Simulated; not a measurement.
**TaAlO4 (C2/m): the host for defect calculations**

Aim: the runs on the perfect crystal TaAlO4 (C2/m) that a defect calculation needs first.

Main program and level: unnamed code; plane-wave PAW DFT, PBEsol; relaxation of the host's cell and atoms; PAW set soft_1, in the first sound run; inputs show where later runs differ.

## 1. The starting structure

It takes space group C2/m (No. 12, monoclinic). Conventional cell: a = 12.135 Å, b = 3.779 Å, c = 6.462 Å, α = 90.00°, β = 107.71°, γ = 90.00°. Nearest to Ta lie 6 O at 1.81 to 2.27 Å. Nearest to Al lie 6 O at 1.82 to 1.98 Å. Nearest to O lie 1 Al at 1.96 Å and 2 Ta at 1.96 Å. Nearest to O lie 1 Al at 1.84 Å and 2 Ta at 1.89 to 2.27 Å. Nearest to O lie 1 Ta at 1.81 Å and 1 Al at 1.82 Å. Nearest to O lie 3 Al at 1.94 to 1.98 Å and 1 Ta at 2.16 Å. Farther neighbours and most contacts between anions are not listed.

## 2. Host cell relaxation

Lattice and positions are set free, within the symmetry that the program keeps.

cell/input.yaml reads:

```yaml
crystal:
  lattice:
    - [6.0676169, -1.8894571, 0.0]
    - [6.0676169, 1.8894571, 0.0]
    - [-1.9659412, 0.0, 6.1553239]
  atoms:
    - { symbol: Ta, position: [0.10581124, 0.10581124, 0.23350194] }
    - { symbol: Ta, position: [0.89418876, 0.89418876, 0.76649806] }
    - { symbol: Al, position: [0.20091992, 0.20091992, 0.82104541] }
    - { symbol: Al, position: [0.79908008, 0.79908008, 0.17895459] }
    - { symbol: O, position: [0.64203824, 0.64203824, 0.20247442] }
    - { symbol: O, position: [0.35796176, 0.35796176, 0.79752558] }
    - { symbol: O, position: [0.05781373, 0.05781373, 0.86483217] }
    - { symbol: O, position: [0.94218627, 0.94218627, 0.13516783] }
    - { symbol: O, position: [0.85870477, 0.85870477, 0.47329336] }
    - { symbol: O, position: [0.14129523, 0.14129523, 0.52670664] }
    - { symbol: O, position: [0.73743754, 0.73743754, 0.85809083] }
    - { symbol: O, position: [0.26256246, 0.26256246, 0.14190917] }
basis:
  ecutwfc: 420
  xc_grid: 2
hamiltonian:
  xc: pbesol
  pseudopotentials: { kind: paw, paw: { folder: soft_1 }, xc_functional: pbe }
kpoints:
  mp_grid: { grid: [8, 8, 5] }
scf:
  occupations: { method: fixed }
  max_iter: 100
relax:
  f_tol: 0.005
  max_steps: 60
  cell: {}
output:
  forces: true
  stress: true
checkpoint:
  write: "../cell.run"
  compress: false
  write_wavefunctions: false
  write_every: 100000
```

Started as:

```console
$ dft run input.yaml --threads 4 --pin off --max-ram 15073MiB --backend cpu --events-out ev --progress --plain --runs-dir out
```

Numbers of over 12 decimals in the logs are rounded to 6 here.

The program printed:

```text
[... repeated set-up lines and file paths are left out, and long positions are rounded to six places ...]
Engine: dft, aarch64-unknown-linux-gnu
Pseudopotentials: kind: paw
Pseudopotential: Ta, paw, valence charge 13, recommended cutoff 420 eV (normal), soft_1/Ta.paw
Pseudopotential: Al, paw, valence charge 3, recommended cutoff 420 eV (normal), soft_1/Al.paw
Pseudopotential: O, paw, valence charge 6, recommended cutoff 420 eV (normal), soft_1/O.paw
Functional definition: PBEsol
  exchange = pbesol_x
  correlation = pbesol_c
Crystal: 12 atoms, lattice volume = 141.135 Å³
Basis set: ecut = 420 eV, 2775 PW (Γ), exchange–correlation on 90×90×90 points (8 copies of the dense FFT grid, shifted against one another)
Bands: 52, of which v1, the nominal top of the filled ones, is band 40 counted from 1 (39 counted from 0)
Symmetry: 4 space group operations
Space group: C2/m (ITA 12), of the structure as read, at distance tolerance 5.2e-5 Å
k-points: 93 of 320
Non-local potential: Ta, projectors of the file, l = 0: 3, l = 1: 2, l = 2: 2, l = 3: 1
Non-local potential: Al, projectors of the file, l = 0: 2, l = 1: 2, l = 2: 1
Non-local potential: O, projectors of the file, l = 0: 2, l = 1: 2, l = 2: 1
PAW form: soft (Blöchl's): semilocal exchange-correlation on the pseudo side does not see the compensation charge
PAW frozen core: Ta, regenerated for the run's functional, and the local potential with it (the file was generated under x = pbe(κ = 0.804, μ = 0.219515), c = pbe(β = 0.066725))
PAW frozen core: Al, regenerated for the run's functional, and the local potential with it (the file was generated under x = pbe(κ = 0.804, μ = 0.219515), c = pbe(β = 0.066725))
PAW frozen core: O, regenerated for the run's functional, and the local potential with it (the file was generated under x = pbe(κ = 0.804, μ = 0.219515), c = pbe(β = 0.066725))
PAW one-centre angular grid: Ta, 590 points (default); XC on 64 Gauss nodes
PAW one-centre angular grid: Al, 110 points (default); XC on 64 Gauss nodes
PAW one-centre angular grid: O, 110 points (default); XC on 64 Gauss nodes
Initial density: superposition of atomic densities (chi_scale 0.1, normalization cell, long waves kept (reshape's long-wave potential 0.10 eV rms))
Initial wavefunctions: pseudopotential atomic-orbital guess
Functional: x = pbesol(κ = 0.804, μ = 0.123457), c = pbesol(β = 0.046)
SCF iter   1: F=—  HF=-25168.500791 eV  |F-HF|=—  |Δ(HF+E_count)|=         —  Δρ=7.46e-2  dr2=8.21e0  ethr=3.10e-3  ⟨swp⟩=5.0  Hψ=16075  notcnv=0  defer=929
preconditioner: auto → Resta (q_TF=auto, 2.482 Å⁻¹)  ε∞=4.6  [insulator: Δε(μ)=4.073 eV  Ē_g=13.164 eV  n_scr=36 (ndim 8)  ℏωp=25.0 eV  f_vac=0.039  ε∞_Penn≈4.6]
SCF iter   2: F=—  HF=-25166.643100 eV  |F-HF|=—  |Δ(HF+E_count)|=    1.86e0  Δρ=3.62e-2  dr2=1.80e0  ethr=3.10e-3  ⟨swp⟩=2.0  Hψ=8950  notcnv=0  defer=574
SCF iter   3: F=—  HF=-25166.270143 eV  |F-HF|=—  |Δ(HF+E_count)|=   3.73e-1  Δρ=1.58e-2  dr2=4.24e-1  ethr=2.25e-3  ⟨swp⟩=2.0  Hψ=6709  notcnv=0  defer=400
automatic band count: iteration 3 solves 47 bands in place of 52: the levels show a gap, and the empty bands left out lie too high to hold charge; the band table lists the bands solved (type scf.n_extra_bands for more)
SCF iter   4: F=—  HF=-25166.204699 eV  |F-HF|=—  |Δ(HF+E_count)|=   6.54e-2  Δρ=5.56e-3  dr2=3.79e-2  ethr=5.30e-4  ⟨swp⟩=2.0  Hψ=7124  notcnv=0  defer=465
SCF iter   5: F=—  HF=-25166.217176 eV  |F-HF|=—  |Δ(HF+E_count)|=   1.25e-2  Δρ=3.91e-3  dr2=1.97e-2  ethr=4.74e-5  ⟨swp⟩=2.0  Hψ=7402  notcnv=0  defer=465
SCF iter   6: F=—  HF=-25166.216877 eV  |F-HF|=—  |Δ(HF+E_count)|=   2.99e-4  Δρ=8.94e-4  dr2=2.10e-3  ethr=2.47e-5  ⟨swp⟩=2.0  Hψ=6924  notcnv=0  defer=372
automatic band count: iteration 6 solves 46 bands in place of 47: the levels show a gap, and the empty bands left out lie too high to hold charge; the band table lists the bands solved (type scf.n_extra_bands for more)
SCF iter   7: F=—  HF=-25166.219873 eV  |F-HF|=—  |Δ(HF+E_count)|=   3.00e-3  Δρ=7.97e-4  dr2=7.70e-4  ethr=2.62e-6  ⟨swp⟩=2.0  Hψ=7148  notcnv=0  defer=372
SCF iter   8: F=—  HF=-25166.220037 eV  |F-HF|=—  |Δ(HF+E_count)|=   1.64e-4  Δρ=1.74e-4  dr2=4.96e-5  ethr=9.62e-7  ⟨swp⟩=2.0  Hψ=6934  notcnv=0  defer=165
SCF iter   9: F=—  HF=-25166.220041 eV  |F-HF|=—  |Δ(HF+E_count)|=   3.47e-6  Δρ=7.66e-5  dr2=8.68e-6  ethr=6.20e-8  ⟨swp⟩=2.5  Hψ=8478  notcnv=0  defer=32
SCF iter  10: F=—  HF=-25166.220054 eV  |F-HF|=—  |Δ(HF+E_count)|=   1.40e-5  Δρ=6.93e-5  dr2=5.43e-6  ethr=1.08e-8  ⟨swp⟩=2.1  Hψ=7244  notcnv=0  defer=40
SCF iter  11: F=—  HF=-25166.220055 eV  |F-HF|=—  |Δ(HF+E_count)|=   3.82e-7  Δρ=2.12e-5  dr2=7.28e-7  ethr=6.79e-9  ⟨swp⟩=2.0  Hψ=7153  notcnv=0  defer=45
SCF iter  12: F=—  HF=-25166.220056 eV  |F-HF|=—  |Δ(HF+E_count)|=   9.99e-7  Δρ=8.62e-6  dr2=1.06e-7  ethr=9.10e-10  ⟨swp⟩=2.0  Hψ=7130  notcnv=0  defer=48
SCF iter  13: F=-25166.220056 eV  HF=-25166.220056 eV  |F-HF|=6.31e-9  |Δ(HF+E_count)|=   6.05e-8  Δρ=3.14e-6  dr2=1.43e-8  ethr=1.25e-10  ⟨swp⟩=5.0  Hψ=16225  notcnv=0
SCF 1 converged in 13 iterations: F = -25166.220056 eV  dr2 = 1.43e-8
  greatest PAW one-centre occupation: 0.999 electrons in one spin orbital (limit 2), on the Ta atom at site 1 (counted from 0), in its partial waves of l = 0
relax step   1: F+E_penalty+E_count = -25166.22005594 eV  Δ(F+E_penalty+E_count) = +0.000e0 eV  max|allowed force component| = 2.537e-1 eV/Å  Δτ_max = 0.0000 Å  P = -0.285 GPa  Ω = 141.135 Å³  (13 SCF iters, dr2 threshold 1.00e-7 eV, accepted)
[... the SCF cycles and remarks between the steps are left out from here to the last step ...]
relax step   2: F+E_penalty+E_count = -25166.22561749 eV  Δ(F+E_penalty+E_count) = -5.562e-3 eV  max|allowed force component| = 5.391e-2 eV/Å  Δτ_max = 0.0083 Å  P = +0.425 GPa  Ω = 140.890 Å³  energy of the carried Pulay correction = +6.481e-4 eV  (5 SCF iters, dr2 threshold 1.20e-6 eV, accepted)
relax step   3: F+E_penalty+E_count = -25166.22589263 eV  Δ(F+E_penalty+E_count) = -2.751e-4 eV  max|allowed force component| = 2.004e-2 eV/Å  Δτ_max = 0.0028 Å  P = +0.109 GPa  Ω = 141.153 Å³  energy of the carried Pulay correction = -4.631e-5 eV  (5 SCF iters, dr2 threshold 1.14e-6 eV, accepted)
relax step   4: F+E_penalty+E_count = -25166.22577417 eV  Δ(F+E_penalty+E_count) = +1.185e-4 eV  max|allowed force component| = 1.516e-2 eV/Å  Δτ_max = 0.0009 Å  P = -0.009 GPa  Ω = 141.239 Å³  energy of the carried Pulay correction = -2.727e-4 eV  (5 SCF iters, dr2 threshold 1.38e-7 eV, accepted)
relax step   5: F+E_penalty+E_count = -25166.22578218 eV  Δ(F+E_penalty+E_count) = -8.011e-6 eV  max|allowed force component| = 7.230e-3 eV/Å  Δτ_max = 0.0007 Å  P = -0.015 GPa  Ω = 141.243 Å³  energy of the carried Pulay correction = -2.834e-4 eV  (5 SCF iters, dr2 threshold 1.44e-8 eV, accepted)
relax step   6: F+E_penalty+E_count = -25166.22580398 eV  Δ(F+E_penalty+E_count) = -2.180e-5 eV  max|allowed force component| = 3.493e-3 eV/Å  Δτ_max = 0.0010 Å  P = -0.007 GPa  Ω = 141.235 Å³  energy of the carried Pulay correction = -2.638e-4 eV  (6 SCF iters, dr2 threshold 3.27e-9 eV, accepted)
Initial wavefunctions: pseudopotential atomic-orbital guess (no wavefunctions were taken with the density)
iter 1 solved again at ethr=1.39e-7 eV; its pass at ethr=3.10e-3 eV (dr2=1.11e-4 eV) is discarded
SCF iter   1: F=—  HF=-25166.226224 eV  |F-HF|=—  |Δ(HF+E_count)|=         —  Δρ=2.68e-5  dr2=6.90e-8  ethr=1.39e-7  ⟨swp⟩=4.4  Hψ=30940  notcnv=0  defer=930
SCF iter   2: F=—  HF=-25166.226107 eV  |F-HF|=—  |Δ(HF+E_count)|=   1.17e-4  Δρ=1.41e-5  dr2=2.84e-8  ethr=8.62e-11  ⟨swp⟩=3.1  Hψ=10774  notcnv=0  defer=929
SCF iter   3: F=—  HF=-25166.226110 eV  |F-HF|=—  |Δ(HF+E_count)|=   3.12e-6  Δρ=6.61e-6  dr2=5.19e-9  ethr=3.55e-11  ⟨swp⟩=2.0  Hψ=6782  notcnv=0  defer=929
SCF iter   4: F=—  HF=-25166.226111 eV  |F-HF|=—  |Δ(HF+E_count)|=   8.62e-7  Δρ=1.34e-6  dr2=4.39e-10  ethr=6.48e-12  ⟨swp⟩=2.0  Hψ=6373  notcnv=0  defer=929
SCF iter   5: F=-25166.226111 eV  HF=-25166.226111 eV  |F-HF|=2.18e-11  |Δ(HF+E_count)|=   3.40e-8  Δρ=2.67e-7  dr2=8.98e-11  ethr=1.00e-12  ⟨swp⟩=5.0  Hψ=17504  notcnv=0
SCF 7 converged in 5 iterations: F = -25166.226111 eV  dr2 = 8.98e-11
relax step   7: F+E_penalty+E_count = -25166.22611101 eV  Δ(F+E_penalty+E_count) = -3.070e-4 eV  max|allowed force component| = 3.486e-3 eV/Å  Δτ_max = 0.0000 Å  P = -0.003 GPa  Ω = 141.235 Å³  stress off target by 1.79e-2 GPa  SCF on the basis re-selected at this cell (its energy is not comparable with the rows above)  (5 SCF iters)
basis re-selected at this cell: Δ(F+E_penalty+E_count) = -3.070e-4 eV, ΔP = +0.004 GPa vs the last step (what re-selecting the basis moved, of the pressure what is left beyond the Pulay correction that the steps carried, after the strain that the cell walked [...]
SCF converged after 5 iterations
Free energy (F): -25166.226111 eV
Harris-Foulkes:  -25166.226111 eV  (|F-HF|=2.18e-11)
Internal energy: -25166.226111 eV  (E = F + TS)
E sigma→0 (E₀):  -25166.226111 eV
Fermi energy:    6.513922 eV
--- Per-component energies (eV) ---
  E_band       = -537.353090
  E_kinetic    = 2182.998372
  E_local      = -5479.798495  (includes V_loc(G=0)·N_el)
  E_nonlocal   = 426.779164
  E_hartree    = 2075.579352
  E_xc         = -1278.225278
  E_vxc        = -1251.656952  (∫ρ·V_xc dr)
  E_paw        = -18534.998521  (= ΣΔE_a)
  E_vpaw       = -566.840584  (= ΣTr[D̂ρ^β])
  E_aug_tail   = 0.006419  (compensation charges beyond the density's cutoff)
  E_ewald      = -4559.315131
  E_core_change = 0.748007  (= ΣΔE_core)
  E_smearing   = -0.000000  (= −TS)
  E_closure    = -0.000000  (closes the sum)
  Σ components = -25166.226111   (vs F -25166.226111, Δ=0.00e0)
--- Forces (eV/Å), atoms counted from 1 ---
  atom   1  Ta     0.00095199    -0.00000000     0.00336808
  atom   2  Ta    -0.00095199     0.00000000    -0.00336808
  atom   3  Al     0.00103621    -0.00000000     0.00304489
  atom   4  Al    -0.00103621     0.00000000    -0.00304489
  atom   5  O     -0.00054626     0.00000000    -0.00119295
  atom   6  O      0.00054626    -0.00000000     0.00119295
  atom   7  O      0.00150669     0.00000000     0.00034906
  atom   8  O     -0.00150669    -0.00000000    -0.00034906
  atom   9  O     -0.00052933    -0.00000000     0.00154933
  atom  10  O      0.00052933     0.00000000    -0.00154933
  atom  11  O      0.00147537    -0.00000000    -0.00348624
  atom  12  O     -0.00147537     0.00000000     0.00348624
  max |Σ_I F_I| component: 1.30e-18 eV/Å
--- Stress (GPa, compression-positive) ---
        0.014310       0.000000       0.000854
        0.000000      -0.004298      -0.000000
        0.000848      -0.000000      -0.017857
  P = ⅓ Tr σ = -0.0026 GPa (-0.026 kbar)
--- Relaxed structure (6 steps of the walk, 6 accepted, 1 SCFs on fresh bases) ---
  F+E_penalty+E_count = -25166.22611101 eV   max|allowed force component| = 3.486e-3 eV/Å   (the final SCF, on the basis selected at the relaxed cell)
  cell:  # Å, volume = 141.2353 Å³
    - [6.075924, -1.891044, 0.00203233]
    - [6.075924, 1.891044, 0.00203233]
    - [-1.966571, 0.0, 6.145439]
  atoms:
    - { symbol: Ta, position: [0.105845, 0.105845, 0.231720] }
    - { symbol: Ta, position: [0.894155, 0.894155, 0.768280] }
    - { symbol: Al, position: [0.200894, 0.200894, 0.820421] }
    - { symbol: Al, position: [0.799106, 0.799106, 0.179579] }
    - { symbol: O, position: [0.641518, 0.641518, 0.202223] }
    - { symbol: O, position: [0.358482, 0.358482, 0.797777] }
    - { symbol: O, position: [0.057416, 0.057416, 0.865055] }
    - { symbol: O, position: [0.942584, 0.942584, 0.134945] }
    - { symbol: O, position: [0.858811, 0.858811, 0.474963] }
    - { symbol: O, position: [0.141189, 0.141189, 0.525037] }
    - { symbol: O, position: [0.737697, 0.737697, 0.857754] }
    - { symbol: O, position: [0.262303, 0.262303, 0.142246] }
```

It took 53 s on 4 threads of Arm Neoverse V1, shared host; peak memory 0.86 GiB.

Relaxation path:

```csv
step,energy less that of the first step (eV),largest force component (eV/Å),pressure (GPa),volume (Å³)
1,0.0000,0.2537,-0.28,141.14
2,-0.0056,0.0539,0.42,140.89
3,-0.0058,0.0200,0.11,141.15
4,-0.0057,0.0152,-0.01,141.24
5,-0.0057,0.0072,-0.01,141.24
6,-0.0057,0.0035,-0.01,141.24
7*,-0.0061,0.0035,0.00,141.24
```

Relaxation steps marked * repeat the geometry before them on a plane-wave basis chosen anew for their cell, so energy and pressure can jump there.

The run keeps the 4 symmetry operations that it works with, so distortions that break them were not tested.

| cell as run | before | after | change |
| --- | --- | --- | --- |
| a (Å) | 6.355 | 6.363 | +0.1 % |
| b (Å) | 6.355 | 6.363 | +0.1 % |
| c (Å) | 6.462 | 6.452 | -0.1 % |
| α (°) | 106.89 | 106.90 | +0.0 % |
| β (°) | 106.89 | 106.90 | +0.0 % |
| γ (°) | 34.59 | 34.58 | -0.0 % |
| volume (Å³/atom) | 11.76 | 11.77 | +0.1 % |

The atoms that moved most (Å, as changes of fractional coordinates times the final cell):

```
atom      dx     dy      dz  length
 Ta2  -0.004  0.000   0.011   0.012
 Ta1   0.004  0.000  -0.011   0.012
 O10   0.002  0.000  -0.010   0.010
  O9  -0.002  0.000   0.010   0.010
  O6   0.006  0.000   0.002   0.006
  O5  -0.006  0.000  -0.002   0.006
  O7  -0.005  0.000   0.001   0.005
  O8   0.005  0.000  -0.001   0.005
```

Numbers from this step:

```
pressure : -0.002615 GPa
```

The relaxation ends with a largest force component of 0.0035 eV/Å and a pressure of 0.00 GPa.

(Part 1 of 3 ends here.)

[Logs are printed without paths, hosts, clocks, repeated set-up lines and the standing remarks that a program may print on its own settings, such as how far it seeks lower states.]

[Hosts, paths, dates, database ids (printed as entryN), source tags and the programs' standing remarks are cut or masked in the printed files.]

[Runs of the host that timed out are not shown.]

[For some hosts the program warned that the k-mesh of the response run may be too coarse for force constants and the static dielectric constant; such warnings are not always shown.]
